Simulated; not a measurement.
# P_Sr in SrO (Fm-3m), charge −1, part 2 of 2

Aim: the structure, spin and electronic states of P_Sr in SrO (Fm-3m) with charge −1. The model is a cell of 54 host atoms with 1 Sr taken out and 1 P put in.

Plane-wave PAW DFT, r2SCAN; relaxation and single points of a defect supercell at fixed charge in a uniform background.

So far. Step 2 (Relaxing the atoms, r2SCAN): Among the atoms that came to bonding distance: O34–P27 1.79 Å (from 2.58); O52–P27 1.79 Å (from 2.58).

### Step 3. Single point on the relaxed structure

Level of this step: plane-wave PAW DFT, r2SCAN; single point of a charged defect supercell on the structure relaxed with r2SCAN; PAW set soft_1.

Defect states can disperse in a cell of this size, so the energy is taken again at a 2×2×2 shifted mesh, on the relaxed structure. This run also reports how far each state near the gap is spread.

The sampling is now a 2×2×2 shifted mesh.

The input, qm1.point/input.yaml:

```yaml
crystal:
  checkpoint: "../qm1.relax_smeared.run"
  host: checkpoint
total_charge: -1
basis:
  ecutwfc: 500
  xc_grid: 2
hamiltonian:
  xc: r2scan
  pseudopotentials: { kind: paw, paw: { folder: soft_1 } }
kpoints:
  mp_grid: { grid: [2, 2, 2], shift: [0.5, 0.5, 0.5] }
scf:
  occupations: { method: fermi_dirac, width: 0.01 }
  max_iter: 80
output:
  forces: true
  eigenvalues: true
  charged_corrections:
    epsilon: 3.86
    static_epsilon: 21.43
    defect_position: [0.5, 0.5, 0.5]
  eigenstates: { localisation: true }
  populations: true
  band_densities: [{ bands: [v1, v1] }, { bands: [c1, c1] }]
  write_density: true
  write_potential: true
  volumetric_format: npy
checkpoint:
  read: "../qm1.relax_smeared.run"
  write: "../qm1.point.run"
  compress: false
  write_wavefunctions: false
  write_every: 100000
```

Run with:

```sh
> dft run input.yaml --threads 4 --pin off --max-ram 15073MiB --backend cpu --events-out ev --progress --plain --runs-dir out
```

Numbers of over 12 decimals in the logs are rounded to 6 here.

What it wrote:

```text
[...]
crystal.checkpoint: the structure is that of <dir>, a `relax` run, at its step 14: its result, under r2scan at a charge of -1 e; 54 atoms read, 0 with a starting moment; crystal.structure_sha256 for this input is
[...]
Crystal: 54 atoms, lattice volume = 927.516 Å³
Basis set: ecut = 500 eV, 23505 PW (Γ), exchange–correlation on 160×160×160 points (8 copies of the dense FFT grid, shifted against one another)
Bands: 268, of which v1, the nominal top of the filled ones, is band 214 counted from 1 (213 counted from 0)
Symmetry: 1 space group operations
[...]
k-points: 4 of 8 (time reversal used)
[...]
SCF iter   6: F=-108619.305617 eV  HF=-108619.305617 eV  |F-HF|=1.98e-8  |Δ(HF+E_count)|=   1.61e-8  Δρ=3.43e-6  dr2=8.13e-8  dr2_τ=1.14e-8  ethr=2.34e-11  ⟨swp⟩=16.5  Hψ=11065  notcnv=0
SCF 1 converged in 6 iterations: F = -108619.305617 eV  dr2 = 8.13e-8
[...]
SCF converged after 6 iterations
Free energy (F): -108619.305617 eV
[...]
Internal energy: -108619.305617 eV  (E = F + TS)
E sigma→0 (E₀):  -108619.305617 eV
Fermi energy:    10.586149 eV
[...]
--- Forces (eV/Å), atoms counted from 1 ---
  atom   1  Sr    -0.00306353    -0.00042105     0.00126802
  atom   2  O      0.00194960    -0.00903315     0.00913481
  [... 20 atoms left out ...]
  atom  23  Sr     0.00023477     0.00220272    -0.00364699
  [... 3 atoms left out ...]
  atom  27  P      0.01273140     0.02173883    -0.02484894
  [... 2 atoms left out ...]
  atom  30  O     -0.00136179    -0.00621566    -0.01275024
  [... 2 atoms left out ...]
  atom  33  Sr    -0.00973552     0.00340097    -0.00614935
  atom  34  O     -0.00657982    -0.04336816    -0.01544662
  [... 1 atom left out ...]
  atom  36  O      0.02635565     0.00772810     0.03707603
  [... 6 atoms left out ...]
  atom  43  Sr     0.01456718    -0.00574438    -0.00659629
  [... 2 atoms left out ...]
  atom  46  O     -0.03529200    -0.03256847    -0.01354871
  [... 1 atom left out ...]
  atom  48  O     -0.00105500     0.01075031     0.00631119
  [... 3 atoms left out ...]
  atom  52  O      0.01091881     0.01686644     0.04631970
  [... 2 atoms left out ...]
  max |Σ_I F_I| component: 7.70e-3 eV/Å
--- Charged-cell corrections in eV (Makov–Payne, q = -1.000 e, ε = 3.860 of the electrons, 21.430 with the ions) ---
[...]
E_corr1          = +0.552417  (monopole, q²α_M/2εL)
  F Makov-Payne    = n/a  (the rows are of the electrons' constant alone; dft place-levels tells what screens the charge)
[...]
--- Band table (eV) ---
[...]
[... further k-points left out ...]
--- Löwdin populations: 54 sites ---
  site symbol       q [e]
     0     Sr      8.3330
     1      O      7.3900
  [... 20 atoms left out ...]
    22     Sr      8.3239
  [... 3 atoms left out ...]
    26      P      4.9238
  [... 2 atoms left out ...]
    29      O      7.3804
  [... 2 atoms left out ...]
    32     Sr      8.3321
    33      O      7.0431
  [... 1 atom left out ...]
    35      O      7.3864
  [... 6 atoms left out ...]
    42     Sr      8.3318
  [... 2 atoms left out ...]
    45      O      7.3862
  [... 1 atom left out ...]
    47      O      7.3805
  [... 3 atoms left out ...]
    51      O      7.0430
  [... 2 atoms left out ...]
  spilling = 0.018543 (of n_electrons = 428.000000)
--- Band densities, each state counted as filled ---
  window                                       electrons  max residual (eV)  cut levels
  bands: [v1, v1]                               2.000000             3.5e-9           0
  bands: [c1, c1]                               2.000000             3.2e-4           0
```

It took 2.2 min on 4 threads of Arm Neoverse V1, shared host; peak memory 5.6 GiB; 8.4 min of CPU time.

In the SCF lines HF is the Harris–Foulkes energy and dr2 the Hartree energy of the density residual, in eV; the loop may stop once dr2 is under the threshold and the program's other checks hold. Hψ counts applications of the Hamiltonian.

Under r2SCAN at a 2×2×2 shifted mesh the largest force component on this structure is 0.05 eV/Å.

States next to the filling edge at the first k-point, on the run's own zero (eigenstates.tsv). The participation number counts the atoms that a state is spread over, of 54; bands count from 0.

```
spin  band  energy (eV)  occupation  participation  largest share on  share
both   208        7.264        2.00            6.8               O30   0.26
both   209        7.351        2.00            6.3               O46   0.27
both   210        7.405        2.00            9.6               O36   0.20
both   211        7.431        2.00            9.0               O36   0.22
both   212        7.831        2.00            4.5               O46   0.32
both   213        9.764        2.00            3.8               P27   0.48
both   214       11.564        0.00           33.9               P27   0.09
both   215       11.688        0.00           44.1              Sr31   0.04
both   216       11.780        0.00           45.0               Sr3   0.04
both   217       11.993        0.00           34.6               P27   0.10
both   218       12.145        0.00           35.9               P27   0.09
```

Under r2SCAN at the first k-point of a 2×2×2 shifted mesh, the highest filled state is spread over 4 of 54 atoms, and the lowest empty one, 1.80 eV above it, is spread over 34 of 54 atoms.

Valence electrons by atom (Löwdin), nearest atoms first, with the excess over far atoms of the same element, which can also hold differences between inequivalent host sites (the log counts sites from 0):

```csv
atom,distance from the centre (Å),electrons,excess
P27,1.02,4.924,-
O52,2.50,7.043,-0.335
O34,2.50,7.043,-0.335
O48,2.81,7.380,0.003
O30,2.81,7.380,0.003
O46,3.00,7.386,0.008
O36,3.00,7.386,0.009
Sr23,3.41,8.324,-0.007
```

Smooth density of the highest filled band in the bc plane at fractional x = 0.500, through the centre, with atoms of Sr and P within 0.45 Å of it.

Ten steps, logarithmic in the rise over the least value, from '0' (0.00 Å⁻³) to '9' (0.20 Å⁻³), each cell a mean:
```
0000000000000000000000000000000
0000000000000000000000000000000
0000000000000000000000000000000
0000000000000000000000000000000
0000000000000000000000000000000
0000000000000000000000000000000
0000000000000000000000000000000
0000000000000000000000000000000
0000000000000001110000000000000
0000000000000012332210000000000
0000000000000002455542100022100
0000000000001221478765320034210
0000000000012455469987531002210
0000000000002468867998641010000
0000000000001368997688641000000
0000000000000246899745531000000
0000000000000034678752111000000
0000000000000012445542000000000
0000000000000000111111000000000
0000000000000011000000000000000
0000000000000134201000000000000
0000000000000123310000000000000
0000000000000001110000000000000
0000000000000000000000000000000
```
Columns run along b (10.9 Å), rows up along c (10.9 Å). Atoms in or near the plane, at fractional coordinates: Sr at (0.17, 0.17), Sr at (0.17, 0.50), Sr at (0.19, 0.81), Sr at (0.49, 0.17), P at (0.59, 0.41), Sr at (0.50, 0.83), Sr at (0.87, 0.13), Sr at (0.83, 0.51), Sr at (0.83, 0.83).

Smooth density of the lowest empty band in the bc plane at fractional x = 0.500, through the centre, with atoms of Sr and P within 0.45 Å of it.

Ten steps, logarithmic in the rise over the least value, from '_' (0.01 × 1e-2 Å⁻³) to '@' (3.25 × 1e-2 Å⁻³), each cell a mean:
```
++++++======------============------====================++++++
++++++++++====------======++++==----==========++++++++++++++++
====++++++++++====--======++++==============++++++++++++++====
======++==::==============++--__--++++========++==..::++++====
----==++++::__--==============....==++========++++==::==++++==
==----======----============----==++============++++++++++++==
==------==========--------------==++++====--========++++++====
====----==========--::::::::::::--============================
================----..____..::::----==========================
==========++====--::..____..::------======++++++++++==========
--==++++========--::::..::--==++++====--====++**++==++====----
----====--__::------::::--==++******++==----==++==..--==------
------====--::======------==++**##**++++====------==++++====--
----====++++==++++======--====++****==**##**==--==++****++====
============================--==++++**##@@%%**========++++====
============================----==**%%@@@@@@##**==----======--
--======================++++==----==**%%@@@@%%**++==----------
====++++++++============++****==::--==++**####****++==========
====++++++==++++==========++++==----======++++******++++======
====++++--__==++++========++==..==++++==--====++****==++++====
====++++++----++++========++++--==****==------==++++::..==++==
++++++++++++++++++============--==**++====----====++++::--++++
++++++========++==========--------========----========++++++++
++++++======================--------======----========++++++++
```
Columns run along b (10.9 Å), rows up along c (10.9 Å). Atoms in or near the plane, at fractional coordinates: Sr at (0.17, 0.17), Sr at (0.17, 0.50), Sr at (0.19, 0.81), Sr at (0.49, 0.17), P at (0.59, 0.41), Sr at (0.50, 0.83), Sr at (0.87, 0.13), Sr at (0.83, 0.51), Sr at (0.83, 0.83).

Valence density in the bc plane at fractional x = 0.500, through the centre, with atoms of Sr and P within 0.45 Å of it. It is the smooth field of the valence electrons, not physical close to the nuclei.

Ten even steps from '0' (0.0 e/Å³) to '9' (2.5 e/Å³), each cell a mean:
```
0000000000000000000000000000000
0001110000001232100000023210000
0013663100002698520000148862000
0014999610001697961000049888300
0002887951000279994000016989510
0000379961000025763100001477410
0000013431000000111000000011100
0000000000000000000000000000000
0000000000000000000000000000000
0013320000000000000000133210000
0037985100000000000000269962000
0027979510000001111000159897200
0003899830000001222210026999410
0000257520000001211221001465310
0000001110000000221021100011000
0000000000000000112111100000000
0000000000000000001111000000000
0013320000001453100000000000000
0037985100002799730000012442000
0027979610001597972000014998410
0003899830000169983000003887940
0000256520000013542000001489962
0000001110000000010000000025541
0000000000000000000000000000110
```
Columns run along b (10.9 Å), rows up along c (10.9 Å). Atoms in or near the plane, at fractional coordinates: Sr at (0.17, 0.17), Sr at (0.17, 0.50), Sr at (0.19, 0.81), Sr at (0.49, 0.17), P at (0.59, 0.41), Sr at (0.50, 0.83), Sr at (0.87, 0.13), Sr at (0.83, 0.51), Sr at (0.83, 0.83).

From the caveats of place-levels on the r2SCAN run of this state at a 2×2×2 shifted mesh, each cut to its opening words:

- charge −1: its alignment with the host at atomic sites is doubtful: the cell is too small to show whether the defect's potential has decayed: take a larger one

### Step 4. Outcome

* charge: −1
* total moment: none, the run has no spin polarisation
* energy gained in the first finished relaxation of this state as set up: 4.27 eV, from the randomly displaced start
* largest displacement from the ideal sites: 1.02 Å
* neighbours of P27: O 1.79, O 1.79, Sr 2.99, Sr 3.17, Sr 3.17, Sr 3.17, Sr 3.17 Å
* correction by place-levels, image charge and alignment (r2SCAN): 0.28 eV
* move of P27 off its site: 1.02 Å
* highest filled state at the first k-point: spread over 4 of 54 atoms
* lowest empty state at the first k-point: 1.80 eV above it, spread over 34 of 54 atoms

What this shows: At charge −1 the cell relaxes by 4.27 eV from its start (a figure that depends in part on that start) in its first finished relaxation; after the last one (r2SCAN) atoms stand up to 1.02 Å from the ideal sites; at the first k-point the highest filled state is spread over 4 of 54 atoms and the lowest empty one lies 1.80 eV above it. place-levels (r2SCAN) holds charge −1 at 0 μB (lowest) and 2 μB (0.06 eV over the lowest), and puts (0/−1) at 3.12 eV (no change of the lowest state) above the valence top, with a gap of 3.80 eV. The energy fell by 4.266 eV from the randomly displaced start; against the sites as typed, P27 ends farthest off, by 1.02 Å, once the mean shift is taken out. P27 ends 1.02 Å from where it was put, so the defect's name tells the start alone. Against a neutral run at the same places, place-levels reads the difference in charge as narrow (1.12 Å where it is widest against the cell, wide from 1.55 Å); the carrier so read can be that of either run. Fixed occupations did not converge here, and a width of 0.01 eV did. What this leaves open: r2SCAN makes the gap too small and tends to spread out bound carriers.

[Logs are printed without paths, hosts, clocks, repeated set-up lines and the standing remarks that a program may print on its own settings, such as how far it seeks lower states.]

[Hosts, paths, dates, database ids (printed as entryN), source tags and the programs' standing remarks are cut or masked in the printed files.]

[A defect's name tells the site on which it was built; relaxed atoms can leave that site.]

[For some hosts the program warned that the k-mesh of the response run may be too coarse for force constants and the static dielectric constant; such warnings are not shown here.]
